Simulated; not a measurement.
# CeTe: which magnetic order is lowest, part 2 of 2

A self-consistent run ends on one state, which hangs on the start. Several orders of CeTe are therefore started and their energies compared.

Plane-wave spin-polarised DFT; first run at PBE with U = 6 eV on Ce f; each input names its own settings.

So far, largest site moment (μB): step 2 (order 1, typed as ferro +) 1.07.

In doubt: a part-filled 4f shell, where there is one, can sit in one of many states (steps 3, 4), so energies may not be the lowest and differences between runs may mislead; couplings from runs with rigid moments are approximate, which bears on exchange couplings and what follows from them; derivatives with an open 4f shell can jump between states (in some of the runs), which bears on exchange couplings and what follows from them.

## 3. Start 2: antiferro q=(0,1/2,1/2) +−

Level of this step: PBE with U = 6 eV on Ce f; plane-wave spin-polarised DFT, collinear, default PAW files, self-consistent single point.

Wavevectors q are in fractions of the reciprocal vectors of the first cell as typed.

Now an order with opposed moments, at the same cutoff and smearing.

This order needs a doubled cell of 4 atoms.

The input, input.yaml:

```yaml
crystal:
  lattice:
    - [0.0, 3.173, 3.173]
    - [6.346, 0.0, 6.346]
    - [6.346, 3.173, 3.173]
  atoms:
    - { symbol: Ce, position: [0.0, 0.0, 0.0], spin: 1.0 }
    - { symbol: Ce, position: [0.0, 0.5, 0.0], spin: -1.0 }
    - { symbol: Te, position: [0.5, 0.0, 0.5] }
    - { symbol: Te, position: [0.5, 0.5, 0.5] }
magnetization:
  spin_polarized: true
kpoints:
  mp_grid: { grid: [8, 4, 8] }
hamiltonian:
  xc: pbe
  hubbard: { sites: [{ species: Ce, l: f, u_eff: 6.0 }] }
scf:
  occupations: { method: fermi_dirac, width: 0.05 }
  lower_state_search: "off"
checkpoint:
  write: ground.run
  compress: false
  write_wavefunctions: false
  write_every: 100000
```

Command:

```
dft run input.yaml --threads 2 --pin off --max-ram 5120MiB --backend cpu --events-out ev --progress --plain --runs-dir out
```

Numbers of over 12 decimals in the logs are rounded to 6 here.

What it wrote:

```text
[...]
Crystal: 4 atoms, lattice volume = 127.782 Å³
Basis set: ecut = 420 eV, 2477 PW (Γ)
Bands: 35, of which v1, the nominal top of the filled ones, is band 28 counted from 1 (27 counted from 0)
Symmetry: 16 space group operations
[...]
k-points: 39 of 256
[...]
Starting moments: Σ|m| = 2 μB on 2 of 4 sites
Starting magnetic order: antiferromagnet; a translation exchanges its spin sublattices: spin-degenerate at every k-point
[...]
SCF iter   1: F=—  HF=-27118.305166 eV  |F-HF|=—  |Δ(HF+E_count)|=         —  Δρ=8.58e-2 (↑8.58e-2 ↓8.58e-2)  dr2=2.04e1  dr2_m=3.35e-1  M=0.000 μB ∫|m|=0.506 μB  β_m=0.30  ethr=3.10e-3  ⟨swp⟩=9.2  Hψ=7247  notcnv=0
[...]
SCF iter  15: F=—  HF=-27114.545124 eV  |F-HF|=—  |Δ(HF+E_count)|=   3.85e-1  Δρ=3.29e-3 (↑3.29e-3 ↓3.29e-3)  dr2=2.81e-2  dr2_m=3.10e-3  M=0.000 μB ∫|m|=2.260 μB  β_m=0.30  ethr=2.65e-5  ⟨swp⟩=7.5  Hψ=3344  notcnv=0  defer=14
[...]
spin-set hold released at iteration 15 (site moments contracting): the magnetisation degrees of freedom join the quasi-Newton model from the next iteration; the mixer history was flushed
SCF iter  16: F=—  HF=-27114.774399 eV  |F-HF|=—  |Δ(HF+E_count)|=   2.29e-1  Δρ=2.14e-3 (↑2.14e-3 ↓2.14e-3)  dr2=4.97e-3  dr2_m=3.01e-3  M=0.000 μB ∫|m|=2.207 μB  β_m=0.65  ethr=2.65e-5  ⟨swp⟩=5.8  Hψ=2945  notcnv=0  defer=15
[...]
SCF iter  22: F=-27115.039830 eV  HF=-27115.039830 eV  |F-HF|=1.38e-10  |Δ(HF+E_count)|=   3.10e-8  Δρ=1.75e-6 (↑1.75e-6 ↓1.75e-6)  dr2=1.35e-8  dr2_m=8.42e-10  M=0.000 μB ∫|m|=2.115 μB  ethr=1.79e-10  ⟨swp⟩=15.4  Hψ=10283  notcnv=0
SCF 1, on 35 bands, converged in 22 iterations: F = -27115.039830 eV; the run's SCF on all bands comes behind
[...]
SCF converged after 22 iterations
Magnetization: 0.0000 μB (28.0000 up, 28.0000 down)
Absolute magnetization: 2.1129 μB (∫|ρ↑−ρ↓|, with the PAW one-centre terms)
[...]
Per-site moments (μB) at R_I (Å): [(0.999721, 1.3088625), (-0.999721, 1.3088625), (-0.00100575, 1.3088625), (0.00100575, 1.3088625)]
Free energy (F): -27115.039830 eV
[...]
Internal energy: -27115.011828 eV  (E = F + TS)
E sigma→0 (E₀):  -27115.025829 eV
Entropy (-TS):   -0.028002 eV (-7.000 meV/atom)
Fermi energy:    12.442761 eV
[...]
--- Band table (eV; the first three rows and the last of 78) ---
  k-point 0 ↑: bands = [... 24 lower, 10.2137, 10.2137, 10.5279, 10.7374, 12.1109, 12.2346, 12.2346, 12.7429, ... 3 higher]
  k-point 1 ↑: bands = [... 24 lower, 9.5162, 9.7309, 10.1325, 11.0729, 12.3303, 12.4642, 12.4690, 13.3856, ... 3 higher]
  k-point 2 ↑: bands = [... 24 lower, 8.8768, 9.0030, 9.3554, 12.0374, 12.7068, 12.9999, 13.0395, 14.1035, ... 3 higher]
  k-point 38 ↓: bands = [... 24 lower, 8.6773, 8.6773, 8.7625, 13.1347, 13.1347, 13.2047, 13.2047, 14.1619, ... 3 higher]
Of that result alone: the search or the solves at the SCF's close seem to have found levels that the self-consistency loop had missed (the run counts 4). By its estimate they hold under 1e-12 electrons; where the run keeps them, the occupations were computed again with them
Bands: 47, of which v1, the nominal top of the filled ones, is band 28 counted from 1 (27 counted from 0)
[...]
SCF iter   2: F=-27115.039830 eV  HF=-27115.039830 eV  |F-HF|=2.11e-10  |Δ(HF+E_count)|=   2.87e-8  Δρ=1.41e-6 (↑1.41e-6 ↓1.41e-6)  dr2=9.57e-9  dr2_m=4.68e-10  M=0.000 μB ∫|m|=2.115 μB  ethr=2.40e-11  ⟨swp⟩=8.2  Hψ=8156  notcnv=0
SCF 2 converged in 2 iterations: F = -27115.039830 eV  dr2 = 9.57e-9
SCF converged after 24 iterations (22 of them on 35 bands)
Magnetization: 0.0000 μB (28.0000 up, 28.0000 down)
Absolute magnetization: 2.1129 μB (∫|ρ↑−ρ↓|, with the PAW one-centre terms)
[...]
Per-site moments (μB) at R_I (Å): [(0.999722, 1.3088625), (-0.999722, 1.3088625), (-0.00100549, 1.3088625), (0.00100549, 1.3088625)]
Free energy (F): -27115.039830 eV
[...]
Internal energy: -27115.011828 eV  (E = F + TS)
E sigma→0 (E₀):  -27115.025829 eV
Entropy (-TS):   -0.028002 eV (-7.000 meV/atom)
Fermi energy:    12.442755 eV
[...]
--- Band table (eV; the first three rows and the last of 78) ---
  k-point 0 ↑: bands = [... 24 lower, 10.2137, 10.2137, 10.5279, 10.7374, 12.1109, 12.2346, 12.2346, 12.7429, ... 15 higher]
  k-point 1 ↑: bands = [... 24 lower, 9.5162, 9.7309, 10.1324, 11.0729, 12.3303, 12.4642, 12.4690, 13.3856, ... 15 higher]
  k-point 2 ↑: bands = [... 24 lower, 8.8767, 9.0030, 9.3554, 12.0374, 12.7068, 12.9999, 13.0395, 14.1035, ... 15 higher]
  k-point 38 ↓: bands = [... 24 lower, 8.6773, 8.6773, 8.7625, 13.1347, 13.1347, 13.2047, 13.2047, 14.1619, ... 15 higher]
Occupation matrices written to <dir>
```

Elapsed: 20 s, on 2 threads of Arm Neoverse V2, shared host; peak memory 0.73 GiB; 39 s of CPU time.

Site moment by atom:

```csv
atom,site moment (μB)
Ce1,1.000
Ce2,-1.000
Te3,-0.001
Te4,0.001
```

The run ends antiferromagnetic, with moments up to 1.000 μB, 819 meV an atom below the first run in free energy.

## 4. Run 3 (antiferro q=(0,0,1/2) +−)

A self-consistent run from these starting moments shows which magnetic state they lead to.

The cell is doubled to 4 atoms to hold this order.

This run holds the same structure in another cell (b 8.975 → 4.487 Å, c 7.772 → 8.975 Å, α 30.0 → 60.0°, β 54.7 → 60.0°).

input.yaml, the sections that differ from step 3:

```yaml
crystal:
  lattice:
    - [0.0, 3.173, 3.173]
    - [3.173, 0.0, 3.173]
    - [6.346, 6.346, 0.0]
  atoms:
    - { symbol: Ce, position: [0.0, 0.0, 0.0], spin: 1.0 }
    - { symbol: Ce, position: [0.0, 0.0, 0.5], spin: -1.0 }
    - { symbol: Te, position: [0.5, 0.5, 0.25] }
    - { symbol: Te, position: [0.5, 0.5, 0.75] }
kpoints:
  mp_grid: { grid: [8, 8, 4] }
# magnetization, hamiltonian, scf, checkpoint: as in step 3
```

What it wrote:

```text
[...]
Crystal: 4 atoms, lattice volume = 127.782 Å³
Basis set: ecut = 420 eV, 2467 PW (Γ)
Bands: 35, of which v1, the nominal top of the filled ones, is band 28 counted from 1 (27 counted from 0)
Symmetry: 12 space group operations
[...]
k-points: 35 of 256
[...]
Starting moments: Σ|m| = 2 μB on 2 of 4 sites
[...]
k-point 1 ↑: bands = [... 24 lower, 9.6214, 9.6214, 12.2065, 12.2065, 12.5912, 12.6508, 12.6508, 13.5370, ... 15 higher]
  k-point 2 ↑: bands = [... 24 lower, 9.0089, 9.0089, 12.1376, 12.1376, 12.8571, 12.9268, 13.1363, 13.1363, ... 15 higher]
  k-point 34 ↓: bands = [... 24 lower, 8.7287, 8.7680, 11.8929, 11.9098, 13.4945, 13.5379, 13.6489, 13.7533, ... 15 higher]
Occupation matrices written to <dir>
[key lines of the parts left out:]
SCF converged after 32 iterations (29 of them on 35 bands)
Magnetization: 0.0000 μB (28.0000 up, 28.0000 down)
Free energy (F): -27113.168457 eV
Fermi energy:    12.135311 eV
```

The job ended after 24 s (2 threads; peak memory 0.66 GiB).

Site moment by atom:

```csv
atom,site moment (μB)
Ce1,1.37
Ce2,-1.37
Te3,0.00
Te4,0.00
```

The run ends antiferromagnetic, with moments up to 1.37 μB, 351 meV an atom below the first run in free energy.

## 5. Ranking

Lowest of the starts tried; no proof of the ground state. Ranking, by row:

```csv
typed order,final state,order kept,energy over the lowest (meV an atom),energy (meV a magnetic atom),largest moment (μB),net moment (μB a cell),atoms
"antiferro q=(0,1/2,1/2) +-",antiferromagnetic,yes,0,0,1,0,4
"antiferro q=(0,0,1/2) +-",antiferromagnetic,yes,467.8,935.7,1.365,0,4
ferro +,ferromagnetic,yes,818.7,1637,1.068,1.229,2
```

## 6. Check by the couplings

Couplings from a run on the lowest state (rigid moments), the nearest shells, then any above a tenth of the largest J:

```csv
pair,distance (Å),mean J (meV),range within the shell (meV)
Ce–Ce,4.49,0.0157,0.0081
Ce–Ce,6.35,-0.0425,0.18
Ce–Ce,7.77,0.00653,0
Ce–Ce,8.97,-0.00191,0.0071
Ce–Ce,10.03,0.00810,0
```

With E = −Σ J e·e over ordered pairs, summed pair by pair out to 10.99 Å, the orders cost (meV a magnetic atom):

```csv
typed order,self-consistent,from the couplings
"antiferro q=(0,1/2,1/2) +-",0.0,0.0
"antiferro q=(0,0,1/2) +-",935.7,-0.7
ferro +,1637.4,-0.8
```

## 7. What came out

```
lowest state found                : antiferromagnetic (typed antiferro q=(0,1/2,1/2) +−)
largest site moment in that state : 1.000 μB
net moment a cell in that state   : 0 μB
next state                        : antiferromagnetic, 936 meV a magnetic atom higher
```

In words: Of the runs that finished, the antiferromagnetic state from the start «antiferro q=(0,1/2,1/2) +−» lies lowest, with moments up to 1.000 μB, 936 meV a magnetic atom below the next, another antiferromagnetic state. A coupling run on the lowest state with moments reads a negative rotation (-2.1 meV a cell at q = (0.00, -0.50, 0.00) of its cell, a point of a coarse mesh), so another order, collinear or not, may lie lower; for orders in the ranking the self-consistent energies outweigh this reading. The couplings rank the orders otherwise than the self-consistent runs; why was not tested.

**Limits.** Only free energies at a smearing of 0.05 eV are compared; with states at the Fermi level the differences shift at zero width. Only 3 distinct collinear end states were compared; further patterns, canted and longer-period orders are not in the ranking. The cell is a database entry; whether it is the phase that this substance takes at low temperature was not checked, so the results belong to this structure alone. The program's own search for lower states was off in the run that this rests on. Compounds of Ce, Sm and Yb can be of mixed valence; a U then imposes a local moment that the real crystal need not have. The orders lie much further apart than the couplings allow: they ended in unlike orbital states under U, so the ranking is not one of magnetic orders alone and the state may not be the lowest. Open f shells have many stationary orbital fillings and no spin–orbit coupling acts here, so the state need not be the lowest and spin-only moments miss the orbital part.

[Logs and program files are shortened in this print: banners, set-up blocks, solver, clock and traceback lines can be left out without a mark of their own.]

[Logs are printed without paths, hosts, clocks, repeated set-up lines and the standing remarks that a program may print on its own settings, such as how far it seeks lower states.]

[Hosts, paths, dates, database ids (printed as entryN), source tags and the programs' standing remarks are cut or masked in the printed files.]

[Where a cell is said to come from a database of computed structures, the database is the Materials Project.]
